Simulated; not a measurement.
# Li5SbO5 (C2/m): V_Li (site 2), q = +1

Aim: the structure, spin and electronic states of V_Li (site 2) in Li5SbO5 (C2/m) with charge +1. The model is a cell of 88 host atoms with 1 Li taken out.

Program: an electronic-structure code. Level of theory: plane-wave PAW DFT, PBEsol; relaxation and single points of a defect supercell at fixed charge in a uniform background. Results are calculated unless marked as measured.

Most raw output is cut from this account.

### 1. The starting structure

The cell holds 87 atoms: 39 Li, 8 Sb and 40 O. Its edges and angles: a = 10.478 Å, b = 10.478 Å, c = 11.601 Å, α = 107.4°, β = 107.4°, γ = 45.2°. It derives from Li5SbO5 (space group C2/m). Nearest the centre at fractional (0.500, 0.500, 0.750): O83 at 1.95 Å, O22 at 1.95 Å, O20 at 2.12 Å, O86 at 2.12 Å, Li78 at 2.64 Å, Li16 at 2.64 Å, Sb72 at 2.90 Å, Sb82 at 2.90 Å. The cell carries charge +1.

As a file:

Known beforehand: the electronic dielectric constant, (3.28, 3.42, 3.24), and the static one, principal values (10.17, 11.71, 14.19), from a response run on this crystal (DFPT, PBEsol) at that run's own cell.

The cell's shortest repeat is 8.1 Å.

The total moment is held at 2 μB.

### 2. Relaxing the atoms, PBEsol

Each atom starts 0.05 Å or so off its site in a random direction: a symmetric start keeps its symmetry, and would miss off-centre moves and Jahn–Teller distortions. Forces are taken at one point at (¼, ¼, ¼). The cell holds 1 electron fewer than the neutral one, with a uniform background that keeps it neutral on the whole. The moment is locked at 2 μB to get this spin state; other moments, where tried, are runs of their own.

A first try with fixed occupations did not converge (125 cycles in all, 4.3 min). This run has a Fermi–Dirac width of 0.01 eV.

qp1_M2.relax_smeared/input.yaml

```yaml
crystal:
  lattice:
    - [4.83626049, -2.01428815, -0.002135]
    - [4.83626049, 2.01428815, -0.002135]
    - [-1.88092547, 0.0, 5.48682516]
  atoms:
    - { symbol: Li, position: [0.28832333, 0.28832333, 0.65709259] }
    - { symbol: Li, position: [0.0, 0.0, 0.5] }
    - { symbol: Li, position: [0.6885477, 0.6885477, 0.86002782] }
    - { symbol: Li, position: [0.3114523, 0.3114523, 0.13997218] }
    - { symbol: Li, position: [0.71167667, 0.71167667, 0.34290741] }
    - { symbol: Sb, position: [0.0, 0.0, 0.0] }
    - { symbol: O, position: [0.14502679, 0.14502679, 0.82576217] }
    - { symbol: O, position: [0.5, 0.5, 0.0] }
    - { symbol: O, position: [0.84208943, 0.84208943, 0.68146151] }
    - { symbol: O, position: [0.15791057, 0.15791057, 0.31853849] }
    - { symbol: O, position: [0.85497321, 0.85497321, 0.17423783] }
  supercell: [2, 2, 2]
  defects: [{ vacancy: 78 }]
total_charge: 1
basis:
  ecutwfc: 420
  xc_grid: 2
hamiltonian:
  xc: pbesol
kpoints:
  mp_grid: { grid: [1, 1, 1], shift: [0.25, 0.25, 0.25] }
magnetization:
  spin_polarized: true
  initial_magnetization: 2
  spin_locking: { lock_magnetization: hard }
scf:
  occupations: { method: fermi_dirac, width: 0.01 }
  max_iter: 60
output:
  forces: true
  charged_corrections:
    epsilon: [3.28, 3.42, 3.24]
    static_epsilon: [[14.06, 0.0, 0.71], [0.0, 11.71, 0.0], [0.71, 0.0, 10.3]]
relax:
  f_tol: 0.02
  max_steps: 80
  random_displacement: { amplitude: 0.05, seed: 5324 }
checkpoint:
  write: "../qp1_M2.relax_smeared.run"
  compress: false
  write_wavefunctions: true
  write_every: 100000
```

The run is started by

```sh
dft run input.yaml --threads 4 --pin off --max-ram 7536MiB --backend cpu --events-out ev --progress --plain --runs-dir out
```

Elapsed: 5.8 min, on 4 threads of Arm Neoverse V1, shared host; peak memory 3.3 GiB; 23 min of CPU time.

Step by step:

| step | energy less that of the first step (eV) | largest force component (eV/Å) |
| --- | --- | --- |
| 1 | 0.0000 | 1.9555 |
| 2 | -1.1240 | 1.1302 |
| 3 | -1.5003 | 0.2174 |
| 4 | -1.5368 | 0.0542 |
| 5 | -1.5461 | 0.0215 |
| 6 | -1.5468 | 0.0039 |

The atoms that moved most (Å, from the sites as typed, ahead of the random displacement, the mean shift of all atoms taken out):

```
atom      dx      dy      dz  length
 O74  -0.020   0.000   0.234   0.235
 O19   0.020   0.000  -0.234   0.234
Li78  -0.179  -0.001  -0.090   0.200
Li16   0.179  -0.001   0.089   0.200
 O20  -0.154  -0.016   0.097   0.183
 O86   0.154  -0.011  -0.097   0.182
  O8  -0.008   0.000  -0.181   0.181
 O84   0.008   0.000   0.181   0.181
```

The largest force component ends at 0.0039 eV/Å, within the tolerance of 0.02 eV/Å. The energy fell by 1.55 eV, counted from the randomly displaced start.

The atoms nearest to the centre after the run:

```csv
atom,distance (Å)
O83,2.059
O22,2.066
O20,2.298
O86,2.301
Li78,2.437
Li16,2.441
Sb72,2.890
Sb82,2.897
```

### 3. Levels and charges at this geometry

Defect states can disperse in a cell of this size, so the energy is taken again at a 2×2×2 shifted mesh, on the relaxed structure. This run also reports how far each state near the gap is spread, and the spin density at the nuclei.

The sampling is now a 2×2×2 shifted mesh.

qp1_M2.point/input.yaml

```yaml
crystal:
  checkpoint: "../qp1_M2.relax_smeared.run"
  host: checkpoint
total_charge: 1
basis:
  ecutwfc: 420
  xc_grid: 2
hamiltonian:
  xc: pbesol
kpoints:
  mp_grid: { grid: [2, 2, 2], shift: [0.5, 0.5, 0.5] }
magnetization:
  spin_polarized: true
  initial_magnetization: 2
  spin_locking: { lock_magnetization: hard }
scf:
  occupations: { method: fermi_dirac, width: 0.01 }
  max_iter: 60
output:
  forces: true
  eigenvalues: true
  charged_corrections:
    epsilon: [3.28, 3.42, 3.24]
    static_epsilon: [[14.06, 0.0, 0.71], [0.0, 11.71, 0.0], [0.71, 0.0, 10.3]]
    defect_position: [0.5, 0.5, 0.75]
  eigenstates: { localisation: true }
  populations: true
  efg: {}
checkpoint:
  read: "../qp1_M2.relax_smeared.run"
  write: "../qp1_M2.point.run"
  compress: false
  write_wavefunctions: false
  write_every: 100000
```

Run time: 6.7 min. Hardware: 4 threads; peak memory 5.5 GiB; 25 min of CPU time.

Under PBEsol at a 2×2×2 shifted mesh the largest force component on this structure is 0.05 eV/Å.

From eigenstates.tsv, first k-point; energies on the run's zero. The participation number counts the atoms that a state is spread over, of 87; bands count from 0.

| spin | band | energy (eV) | occupation | participation | largest share on | share |
| --- | --- | --- | --- | --- | --- | --- |
| down | 231 | 4.647 | 1.00 | 39.8 | O22 | 0.04 |
| down | 232 | 4.681 | 1.00 | 17.8 | O30 | 0.09 |
| down | 233 | 4.696 | 0.99 | 15.7 | O84 | 0.09 |
| down | 234 | 4.718 | 0.94 | 19.6 | O19 | 0.08 |
| down | 235 | 4.723 | 0.91 | 21.2 | O30 | 0.08 |
| down | 236 | 4.749 | 0.44 | 29.8 | O10 | 0.06 |
| down | 237 | 4.762 | 0.18 | 30.2 | O30 | 0.05 |
| down | 238 | 4.852 | 0.00 | 15.7 | O20 | 0.10 |
| down | 239 | 8.464 | 0.00 | 60.5 | Sb39 | 0.03 |
| down | 240 | 8.789 | 0.00 | 55.3 | Sb39 | 0.03 |
| down | 241 | 8.874 | 0.00 | 49.4 | Sb6 | 0.04 |
| up | 233 | 4.617 | 1.00 | 18.1 | O74 | 0.08 |
| up | 234 | 4.621 | 1.00 | 23.7 | O30 | 0.08 |
| up | 235 | 4.638 | 1.00 | 21.6 | O8 | 0.06 |
| up | 236 | 4.659 | 1.00 | 31.3 | O8 | 0.05 |
| up | 237 | 4.690 | 1.00 | 30.9 | O52 | 0.04 |
| up | 238 | 4.693 | 1.00 | 25.6 | O10 | 0.07 |
| up | 239 | 8.434 | 0.00 | 60.6 | Sb39 | 0.03 |
| up | 240 | 8.752 | 0.00 | 55.1 | Sb82 | 0.03 |
| up | 241 | 8.839 | 0.00 | 49.5 | Sb6 | 0.04 |
| up | 242 | 9.055 | 0.00 | 45.2 | Sb39 | 0.04 |
| up | 243 | 9.989 | 0.00 | 24.1 | Li24 | 0.11 |

Löwdin populations of the atoms near the centre, and their excess over far atoms of the same element, which can also hold differences between inequivalent host sites (the log counts sites from 0):

```csv
atom,distance from the centre (Å),electrons,excess
O83,2.06,6.993,-0.039
O22,2.07,6.993,-0.039
O20,2.30,6.980,-0.052
O86,2.30,6.980,-0.051
Li78,2.44,2.253,-0.002
Li16,2.44,2.253,-0.002
Sb72,2.89,12.830,-0.038
Sb82,2.90,12.830,-0.038
```

The largest moments in the atoms' spheres: O20 0.13, O86 0.13, O83 0.11, O22 0.11, O9 0.10, O76 0.10 μB.

Contact couplings A = (2/3) μ0 ge μB gN μN ρs / (2S h), for each element's most abundant magnetic isotope:

```
atom  isotope  distance from the centre (Å)  contact spin density (e/Å³)  A (MHz)
Sb82    121Sb                          2.90                       -0.856    -68.3
Sb72    121Sb                          2.89                       -0.856    -68.3
Sb39    121Sb                          5.15                       -0.274    -21.8
Sb50    121Sb                          5.14                       -0.273    -21.8
Sb28    121Sb                          5.14                       -0.272    -21.7
Sb61    121Sb                          5.15                       -0.270    -21.5
Sb17    121Sb                          4.97                       -0.250    -20.0
 Sb6    121Sb                          4.96                       -0.250    -19.9
Li68      7Li                          5.80                      -0.0162     -2.1
 O20      17O                          2.30                       0.0411     -1.8
```

### 4. A twin run

A result that moves with a numerical setting isn't converged in it, so settings are changed against the first run's last step.

qp1_M2.try0/input.yaml

```yaml
crystal:
  lattice:
    - [9.67252098, -4.02857631, -0.00426999]
    - [9.67252098, 4.02857631, -0.00426999]
    - [-3.76185093, 0.0, 10.97365032]
  atoms:
    - { symbol: Li, position: [0.14666339, 0.14682647, 0.32986351] }
    - { symbol: Li, position: [0.00071732, -0.00090302, 0.24962403] }
[... 13 atom lines left out ...]
    - { symbol: Li, position: [0.36666414, 0.3665001, 0.67923779] }
[... 3 atom lines left out ...]
    - { symbol: O, position: [0.41660992, 0.41276113, 0.84915606] }
[... 1 atom line left out ...]
    - { symbol: O, position: [0.42510156, 0.4247562, 0.57627939] }
[... 13 atom lines left out ...]
    - { symbol: Li, position: [0.34479859, 0.83848801, 0.92737389] }
    - { symbol: Li, position: [0.16121584, 0.65499404, 0.57182348] }
[... 20 atom lines left out ...]
    - { symbol: Li, position: [0.8388333, 0.34519827, 0.92791235] }
    - { symbol: Li, position: [0.65461653, 0.16107441, 0.5714297] }
[... 12 atom lines left out ...]
    - { symbol: Sb, position: [0.49855757, 0.49867139, -0.00162103] }
[... 5 atom lines left out ...]
    - { symbol: Li, position: [0.63328084, 0.63313732, 0.82001018] }
[... 3 atom lines left out ...]
    - { symbol: Sb, position: [0.50112913, 0.50125893, 0.50089507] }
    - { symbol: O, position: [0.57525976, 0.5744928, 0.92298807] }
[... 2 atom lines left out ...]
    - { symbol: O, position: [0.58646066, 0.58378967, 0.65010488] }
    - { symbol: O, position: [0.92793287, 0.92881343, 0.58696361] }
  host:
    repeats: [2, 2, 2]
    atoms:
      - { symbol: Li, position: [0.28832333, 0.28832333, 0.65709259] }
      - { symbol: Li, position: [0.0, 0.0, 0.5] }
      # ... 9 more atoms of the perfect host
total_charge: 1
basis:
  ecutwfc: 420
  xc_grid: 2
hamiltonian:
  xc: pbesol
kpoints:
  mp_grid: { grid: [1, 1, 1], shift: [0.25, 0.25, 0.25] }
magnetization:
  spin_polarized: true
  initial_magnetization: 2
  spin_locking: { lock_magnetization: hard }
scf:
  occupations: { method: cold, width: 0.001 }
  convergence: { dr2_threshold: 1.0e-11 }
  max_iter: 60
output:
  forces: true
  eigenvalues: true
  charged_corrections:
    epsilon: [3.28, 3.42, 3.24]
    static_epsilon: [[14.06, 0.0, 0.71], [0.0, 11.71, 0.0], [0.71, 0.0, 10.3]]
    defect_position: [0.5, 0.5, 0.75]
```

It took 2.2 min on 4 threads; peak memory 3 GiB; 8.7 min of CPU time.

The change under test: scf.occupations.width = null (was 0.01), scf.occupations.method = "tetrahedron_uncorrected" (was "fermi_dirac"), scf.convergence.dr2_threshold = 1e-11, scf.occupations.method = "cold" (was "tetrahedron_uncorrected") and scf.occupations.width = 0.001. Keys that steer the run, such as step limits, occupations and the start, can differ too, as the input shows.

The energy moves by 0.015 eV against the sound run on this structure.

From the caveats of place-levels on the PBEsol run of this state at a 2×2×2 shifted mesh, each cut to its opening words:

- charge +1 (2 μB): it parts from the run at its places by a charge that spreads by about 5.3 Å along one vector (1.9 Å or more is wide), by its potential at epsilon [3.28, 3.42, [...]
- charge +1 (2 μB): a band-filling correction moves a carrier to the host's band edge, which changes its energy by -0.199 eV
- charge +1 (2 μB): its displacements don't fall off away from the defect: farther atoms stand 0.074 Å off the host's places

### 5. What came out

| Item | Value |
| --- | --- |
| charge | +1 |
| total moment | 2.00 μB, locked in the input |
| energy gained in the first finished relaxation of this state as set up | 1.55 eV, from the randomly displaced start |
| largest displacement from the ideal sites | 0.23 Å |
| atoms nearest to the centre | O 2.06, O 2.07, O 2.30, O 2.30, Li 2.44, Li 2.44 Å |
| states at the filling edge | filled in part |
| largest moment in an atom's sphere | 0.13 μB on O20; 1 other comes within a tenth of that |

What this shows: At charge +1 the cell relaxes by 1.55 eV from its start (a figure that depends in part on that start) in its first finished relaxation; after the last one (PBEsol) atoms stand up to 0.23 Å from the ideal sites. place-levels (PBEsol) holds charge +1 at 2 μB (lowest) and 0 μB (0.04 eV over the lowest), and puts (+1/0) at 0.00 eV (with band filling) above the valence top, with a gap of 3.13 eV. The energy fell by 1.547 eV from the randomly displaced start; against the sites as typed, O74 ends farthest off, by 0.23 Å, once the mean shift is taken out. Against a neutral run at the same places, place-levels reads the difference in charge as wide (5.30 Å where it is widest against the cell, wide from 1.90 Å); the carrier so read can be that of either run. Under PBEsol at a 2×2×2 shifted mesh, some levels at the filling edge are filled in part, under a smearing of 0.01 eV. Under PBEsol at a 2×2×2 shifted mesh, the place-levels run that reads this state adds a band-filling term of -0.20 eV, which it does where it finds carriers beyond a band edge of the host. Under PBEsol the spin or a carrier reads as spread out; as far as it is, those hyperfine couplings shrink as the cell grows and aren't those of a centre alone. Fixed occupations did not converge here, and a width of 0.01 eV did. What this leaves open: the images are only 8.1 Å apart; PBEsol makes the gap too small and tends to spread out bound carriers; spin–orbit coupling, which can matter with heavy atoms, is left out.

[Logs are printed without paths, hosts, clocks, repeated set-up lines and the standing remarks that a program may print on its own settings, such as how far it seeks lower states.]

[Hosts, paths, dates, database ids (printed as entryN), source tags and the programs' standing remarks are cut or masked in the printed files.]

[A defect's name tells the site on which it was built; relaxed atoms can leave that site.]

[For some hosts the program warned that the k-mesh of the response run may be too coarse for force constants and the static dielectric constant; such warnings are not shown here.]
